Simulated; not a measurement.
# The substitutional impurity Mg_Zn in ZnS (F-43m) at charge −1, part 2 of 2

How does the lattice of ZnS (F-43m) respond to Mg_Zn at charge −1, and which states lie at the filling edge? The model is a cell of 54 host atoms with 1 Zn taken out and 1 Mg put in.

Plane-wave PAW DFT, r2SCAN; relaxation and single points of a defect supercell at fixed charge in a uniform background.

So far: Set-up; Relaxation, r2SCAN.

**3. Single point**

Level of this step: plane-wave PAW DFT, r2SCAN; single point of a charged defect supercell on the structure relaxed with r2SCAN; PAW set soft_1.

The relaxed structure is kept and the sampling changed to a 2×2×2 shifted mesh. This run also reports how far each state near the gap is spread, and the spin density at the nuclei.

The sampling is now a 2×2×2 shifted mesh.

File qm1_M1.point/input.yaml:

```yaml
crystal:
  checkpoint: "../qm1_M1.relax.run"
  host: checkpoint
total_charge: -1
basis:
  ecutwfc: 500
  xc_grid: 2
hamiltonian:
  xc: r2scan
  pseudopotentials: { kind: paw, paw: { folder: soft_1 } }
kpoints:
  mp_grid: { grid: [2, 2, 2], shift: [0.5, 0.5, 0.5] }
magnetization:
  spin_polarized: true
  initial_magnetization: 1
  spin_locking: { lock_magnetization: hard }
scf:
  occupations: { method: fermi_dirac, width: 0.01 }
  max_iter: 80
output:
  forces: true
  eigenvalues: true
  charged_corrections:
    epsilon: 6.09
    static_epsilon: 9.21
    defect_position: [0.666667, 0.333333, 0.666667]
  eigenstates: { localisation: true }
  populations: true
  efg: {}
  band_densities: [{ bands: [v1, v1] }, { bands: [c1, c1] }]
  write_density: true
  write_potential: true
  volumetric_format: npy
checkpoint:
  read: "../qm1_M1.relax.run"
  write: "../qm1_M1.point.run"
  compress: false
  write_wavefunctions: false
  write_every: 100000
```

Command:

```console
dft run input.yaml --threads 4 --pin off --max-ram 15073MiB --backend cpu --events-out ev --progress --plain --runs-dir out
```

Numbers of over 12 decimals in the logs are rounded to 6 here.

The log of the run:

```text
[...]
crystal.checkpoint: the structure is that of <dir>, a `relax` run, at its step 5: its result, under r2scan at a charge of -1 e; 54 atoms read, 0 with a starting moment; crystal.structure_sha256 for this input is
[...]
Crystal: 54 atoms, lattice volume = 1057.178 Å³
Basis set: ecut = 500 eV, 26813 PW (Γ), exchange–correlation on 180×180×180 points (8 copies of the dense FFT grid, shifted against one another)
Bands: 297, of which v1, the nominal top of the filled ones, is band 243 counted from 1 (242 counted from 0)
Symmetry: 1 space group operations
[...]
k-points: 4 of 8 (time reversal used)
[...]
Stability of the state it starts from, as read at its close in the collinear treatment: not read, because the mixer in use, unlike msr1, does not test its closes by its own steps (another_mixer); its run was given moments
Starting moments: Σ|m| = 1 μB on 54 of 54 sites; this step starts from the density that it was given
[...]
SCF iter  12: F=-112895.881178 eV  HF=-112895.881178 eV  |F-HF|=1.23e-8  |Δ(HF+E_count)|=   4.25e-9  Δρ=6.64e-7 (↑6.64e-7 ↓6.51e-7)  dr2=9.46e-9  dr2_τ=6.22e-11  dr2_m=2.78e-11  M=1.000 μB ∫|m|=1.013 μB  ethr=2.98e-12  ⟨swp⟩=7.0  Hψ=13786  notcnv=0
SCF 1 converged in 12 iterations: F = -112895.881178 eV  dr2 = 9.46e-9
[...]
this state was not tested for a lower state beside it, because the mixer in use, unlike msr1, does not test its closes by its own steps (another_mixer; see scf.mixing.algorithm and scf.lower_state_search)
SCF converged after 12 iterations
Magnetization: 1.0000 μB (243.0000 up, 242.0000 down)
Absolute magnetization: 1.0219 μB (∫|ρ↑−ρ↓|, with the PAW one-centre terms)
[...]
Per-site moments (μB) at R_I (Å): [(0.00672526, 0.960255), (0.00483395, 0.959154), (0.00673607, 0.959601), [... 51 left out ...]
Free energy (F): -112895.881178 eV
[...]
Internal energy: -112895.874072 eV  (E = F + TS)
E sigma→0 (E₀):  -112895.877625 eV
Entropy (-TS):   -0.007106 eV (-0.132 meV/atom)
Fermi energy:    9.088482 (↑ 9.439980, ↓ 7.115392) eV
[...]
--- Forces (eV/Å), atoms counted from 1 ---
  atom   1  Zn     0.03107443     0.04478650     0.03560603
  atom   2  S     -0.03538125    -0.01673963    -0.04234714
  [... 8 atoms left out ...]
  atom  11  Zn     0.02665161     0.02820221     0.03182937
  [... 10 atoms left out ...]
  atom  22  S     -0.02794355    -0.03283893    -0.02630800
  [... 1 atom left out ...]
  atom  24  S     -0.01176706    -0.01669764    -0.02327855
  atom  25  Zn     0.02806623     0.02889974     0.04652289
  [... 2 atoms left out ...]
  atom  28  S     -0.01083736    -0.02308623    -0.01559117
  [... 8 atoms left out ...]
  atom  37  Zn     0.02732940     0.02759804     0.04195910
  [... 2 atoms left out ...]
  atom  40  S     -0.02685926    -0.01076465    -0.00922104
  [... 2 atoms left out ...]
  atom  43  Zn     0.02774366     0.02951894     0.02784655
  [... 3 atoms left out ...]
  atom  47  Mg    -0.01033227    -0.00886394    -0.00911351
  [... 5 atoms left out ...]
  atom  53  Zn     0.02951155     0.03121304     0.03080986
  [... 1 atom left out ...]
  max |Σ_I F_I| component: 7.61e-4 eV/Å
--- PAW observables at the nuclei: V_zz in 10²¹ V/m², potentials from the cell's mean, atoms counted from 1 ---
  [... 20 lines on atoms farther from the defect left out ...]
  atom  11  Zn V_zz =    +0.376431   η = 0.6845   by run symmetry: allowed
            electrostatic potential = -3942.349928 V   contact ρ = 169879.082171 e/Å³   contact ρ_s (e/Å³): all electrons +0.789583, valence +0.794363
  [... 20 lines on atoms farther from the defect left out ...]
  atom  22  S  V_zz =    -4.211441   η = 0.0036   by run symmetry: allowed
[...]
atom  24  S  V_zz =    -4.314649   η = 0.0176   by run symmetry: allowed
[...]
atom  25  Zn V_zz =    -0.376199   η = 0.4148   by run symmetry: allowed
[...]
atom  28  S  V_zz =    -4.312086   η = 0.0233   by run symmetry: allowed
[...]
atom  37  Zn V_zz =    -0.362038   η = 0.4116   by run symmetry: allowed
[...]
atom  40  S  V_zz =    -4.305601   η = 0.0248   by run symmetry: allowed
[...]
atom  43  Zn V_zz =    +0.372328   η = 0.7219   by run symmetry: allowed
[...]
atom  47  Mg V_zz =    +0.009135   η = 0.5959   by run symmetry: allowed
[...]
atom  53  Zn V_zz =    +0.388384   η = 0.6405   by run symmetry: allowed
[...]
--- Charged-cell corrections in eV (Makov–Payne, q = -1.000 e, ε = 6.090 of the electrons, 9.210 with the ions) ---
[...]
E_corr1          = +0.335193  (monopole, q²α_M/2εL)
  F Makov-Payne    = n/a  (the rows are of the electrons' constant alone; dft place-levels tells what screens the charge)
[...]
--- Band table (eV; the first three rows and the last of 8) ---
[...]
[... further k-points left out ...]
--- Löwdin populations: 54 sites ---
  site symbol       q [e]    m [muB]
     0     Zn     10.6888     0.0143
     1      S      7.1418     0.0045
  [... 8 atoms left out ...]
    10     Zn     10.6864     0.0130
  [... 10 atoms left out ...]
    21      S      7.1930     0.0041
  [... 1 atom left out ...]
    23      S      7.1937     0.0037
    24     Zn     10.6831     0.0095
  [... 2 atoms left out ...]
    27      S      7.1936     0.0037
  [... 8 atoms left out ...]
    36     Zn     10.6832     0.0095
  [... 2 atoms left out ...]
    39      S      7.1936     0.0037
  [... 2 atoms left out ...]
    42     Zn     10.6863     0.0130
  [... 3 atoms left out ...]
    46     Mg      8.5657     0.0055
  [... 5 atoms left out ...]
    52     Zn     10.6864     0.0130
  [... 1 atom left out ...]
  spilling = 0.011511 (of n_electrons = 485.000000)
--- Band densities, each state counted as filled ---
  window                                       electrons  max residual (eV)  cut levels
  bands: [v1, v1]                    1.000000 + 1.000000             1.7e-4           0
  bands: [c1, c1]                    1.000000 + 1.000000             1.3e-4           0
```

Run time: 8.2 min. Hardware: 4 threads of Arm Neoverse V1, shared host; peak memory 8.1 GiB.

Reading the cycles: dr2 is the Hartree energy of the density residual (eV), the measure of convergence; HF is the Harris–Foulkes estimate of the energy, which meets the free energy F at convergence.

Under r2SCAN at a 2×2×2 shifted mesh the largest force component on this structure is 0.05 eV/Å.

From eigenstates.tsv, first k-point; energies on the run's zero. The participation number counts the atoms that a state is spread over, of 54; bands count from 0.

```tsv
spin	band	energy (eV)	occupation	participation	largest share on	share
down	236	4.867	1.00	37.3	S26	0.04
down	237	4.992	1.00	45.8	S14	0.03
down	238	5.069	1.00	42.5	S44	0.03
down	239	5.070	1.00	42.5	S54	0.03
down	240	5.481	1.00	41.4	S8	0.03
down	241	5.481	1.00	41.4	S50	0.03
down	242	8.743	0.00	52.6	Zn19	0.02
down	243	9.471	0.00	50.7	Zn7	0.02
down	244	9.634	0.00	47.5	Zn21	0.04
down	245	9.774	0.00	51.2	Zn13	0.03
down	246	9.779	0.00	51.4	Zn33	0.03
up	238	5.063	1.00	42.5	S44	0.03
up	239	5.063	1.00	42.5	S54	0.03
up	240	5.475	1.00	41.4	S8	0.03
up	241	5.475	1.00	41.4	S50	0.03
up	242	8.693	1.00	52.5	Zn19	0.02
up	243	9.416	0.92	49.9	Zn7	0.02
up	244	9.579	0.00	46.2	Zn21	0.04
up	245	9.733	0.00	51.2	Zn13	0.03
up	246	9.740	0.00	51.4	Zn33	0.03
up	247	9.740	0.00	51.4	Zn19	0.03
up	248	9.824	0.00	44.2	Zn35	0.04
```

Löwdin populations of the atoms near the centre, and their excess over far atoms of the same element, which can also hold differences between inequivalent host sites (the log counts sites from 0):

```tsv
atom	distance from the centre (Å)	electrons	excess
Mg47	0.01	8.566	-
S22	2.40	7.193	0.052
S24	2.41	7.194	0.053
S40	2.41	7.194	0.053
S28	2.41	7.194	0.053
Zn11	3.82	10.686	-0.002
Zn43	3.82	10.686	-0.002
Zn37	3.83	10.683	-0.005
```

The atoms' spheres hold 0.33 of the 1 μB, none over 0.01 μB.

Isotropic hyperfine couplings from the contact spin densities (Fermi contact term with core polarisation, no dipolar part), the largest:

```tsv
atom	isotope	distance from the centre (Å)	contact spin density (e/Å³)	A (MHz)
Zn49	67Zn	6.59	0.911	37.8
Zn7	67Zn	6.59	0.910	37.8
Zn17	67Zn	6.59	0.908	37.7
Zn33	67Zn	5.40	0.884	36.7
Zn19	67Zn	5.39	0.883	36.7
Zn3	67Zn	5.40	0.879	36.5
Zn27	67Zn	6.60	0.877	36.4
Zn39	67Zn	6.60	0.876	36.4
Zn23	67Zn	6.60	0.874	36.3
S50	33S	7.00	0.707	36.0
```

Valence density in the ac plane at fractional y = 0.333, through the centre, with atoms of Zn and Mg within 0.45 Å of it. It is the smooth field of the valence electrons, not physical close to the nuclei.

Ten steps, logarithmic in the rise over the least value, from '_' (0 e/Å³) to '@' (30 e/Å³), each cell a mean:
```
%%##--............--##%%++::..........::==%%%%==::..........::**
----::....::::::::..::----::....::::::....::--::....::::::::..::
....____..::::::::......______..::::::::....______....::::::::..
__________....::::::..__________....::::..____________..::::::..
______________........______________......______________........
..____________....::....______________....________________......
==::__________..::==++--..____________::++++::____________..==++
@@**::..______..::**@@%%==..__________--##@@##--__________..==%%
%%##--............==##%%++::............==%%##==............::**
----::....::::::::..::----::....::::::....::--..__....::::::..::
....____..::::::::........__....::::::::..__________..::::::::..
__________....::::::..__________..::::::..____________..::::::..
______________........____________........______________........
..____________....::..______________........______________......
==::__________..::==++--..__________..--++++::..__________..--++
@@**::..______..::**@@%%==..________..--##@@##--..________..++%%
%%##--............--##%%**::..........::++%%%%==::..........::**
----::....::::::::..::----::....::::::....::--::....::::::::..::
..........::::::::........__....::::::::........__....::::::::..
__________....::::::..__________..::::::....__________..::::::..
______________........____________..........____________........
..____________....::..______________....::..______________......
==::__________..::++**--..__________..--++++--..__________::==++
@@**::________..::**@@%%==..________..--##@@##--..________::++@@
```
Columns run along a (11.4 Å), rows up along c (11.4 Å). Atoms in or near the plane, at fractional coordinates: Zn at (0.00, 0.00), Zn at (0.00, 0.33), Zn at (0.00, 0.67), Zn at (0.33, 0.00), Zn at (0.33, 0.33), Zn at (0.33, 0.67), Zn at (0.67, 0.00), Zn at (0.67, 0.33), Mg at (0.67, 0.67).

Electrostatic potential energy in the ac plane at fractional y = 0.333, through the centre, with atoms of Zn and Mg within 0.45 Å of it. With pseudopotentials it is smooth inside the atoms' cores, unlike the true potential.

Ten even steps from '0' (-60 eV) to '9' (10 eV), each cell a mean:
```
01589999851026999998410379999962
55689878887557998789865589987897
99999876799999998778999999986789
99999998889999999988999999998889
99999999999999999999999999999999
89999999878999999998889999999888
47999998633589999986337899999742
02699999610048999985001689999730
01489999851026999998400389999962
55689878887557998889875689988898
99999976799999998778999999987789
99999998889999999888999999998889
99999999999999999999999999999999
99999999878999999998889999999888
47999998633589999985336999999743
02799999620048999984001599999730
01489999851026999997300379999962
54689878887557998789864589987897
99999876799999998768999999986789
99999998889999999888999999998889
99999999999999999999999999999999
99999999878999999998789999999888
47999998532589999985236899999742
02799999610048999985001589999730
```
Columns run along a (11.4 Å; values clipped at the 3rd and 97th percentile), rows up along c (11.4 Å). Atoms in or near the plane, at fractional coordinates: Zn at (0.00, 0.00), Zn at (0.00, 0.33), Zn at (0.00, 0.67), Zn at (0.33, 0.00), Zn at (0.33, 0.33), Zn at (0.33, 0.67), Zn at (0.67, 0.00), Zn at (0.67, 0.33), Mg at (0.67, 0.67).

From the caveats of place-levels on the r2SCAN run of this state at a 2×2×2 shifted mesh, each cut to its opening words:

- charge −1 (1 μB): it parts from the run at its places by a charge that spreads by about 4.1 Å along one vector (1.6 Å or more is wide), by its potential at epsilon 6.09, taken [...]
- charge −1 (1 μB): a band-filling correction moves a carrier to the host's band edge, which changes its energy by -1.119 eV
- charge −1 (1 μB): its moments are held at its close (magnetization.spin_locking), by a field of 0.349 eV a Bohr magneton, and its energy and levels are of the state that this [...]
- charge −1 (1 μB): flagged: stability check not made

**4. Outcome**

| Quantity | Value |
| --- | --- |
| charge | −1 |
| total moment | 1.00 μB, locked in the input |
| energy gained in the first finished relaxation of this state as set up | 0.57 eV, from the randomly displaced start |
| largest displacement from the ideal sites | 0.08 Å |
| neighbours of Mg47 | S 2.41, S 2.41, S 2.41, S 2.41, Zn 3.82, Zn 3.82, Zn 3.82, Zn 3.83, Zn 3.83, Zn 3.83, Zn 3.83, Zn 3.83, Zn 3.83, Zn 3.84 Å |
| move of Mg47 off its site | 0.01 Å |
| states at the filling edge | filled in part |

At charge −1 the cell relaxes by 0.57 eV from its start (a figure that depends in part on that start) in its first finished relaxation; after the last one (r2SCAN) atoms stand up to 0.08 Å from the ideal sites. place-levels (r2SCAN) holds charge −1 at 1 μB, and puts (0/−1) at 2.71 eV (with band filling) above the valence top, with a gap of 2.70 eV. The energy fell by 0.572 eV from the randomly displaced start; against the sites as typed, S24 ends farthest off, by 0.08 Å, once the mean shift is taken out. Against a neutral run at the same places, place-levels reads the difference in charge as wide (4.05 Å where it is widest against the cell, wide from 1.62 Å); the carrier so read can be that of either run. Under r2SCAN at a 2×2×2 shifted mesh, some levels at the filling edge are filled in part, under a smearing of 0.01 eV. Under r2SCAN at a 2×2×2 shifted mesh, the place-levels run that reads this state adds a band-filling term of -1.12 eV, which it does where it finds carriers beyond a band edge of the host. Under r2SCAN the spin or a carrier reads as spread out; as far as it is, those hyperfine couplings shrink as the cell grows and aren't those of a centre alone. What this leaves open: r2SCAN makes the gap too small and tends to spread out bound carriers.

[Logs are printed without paths, hosts, clocks, repeated set-up lines and the standing remarks that a program may print on its own settings, such as how far it seeks lower states.]

[Hosts, paths, dates, database ids (printed as entryN), source tags and the programs' standing remarks are cut or masked in the printed files.]

[A defect's name tells the site on which it was built; relaxed atoms can leave that site.]

[For some hosts the program warned that the k-mesh of the response run may be too coarse for force constants and the static dielectric constant; such warnings are not shown here.]
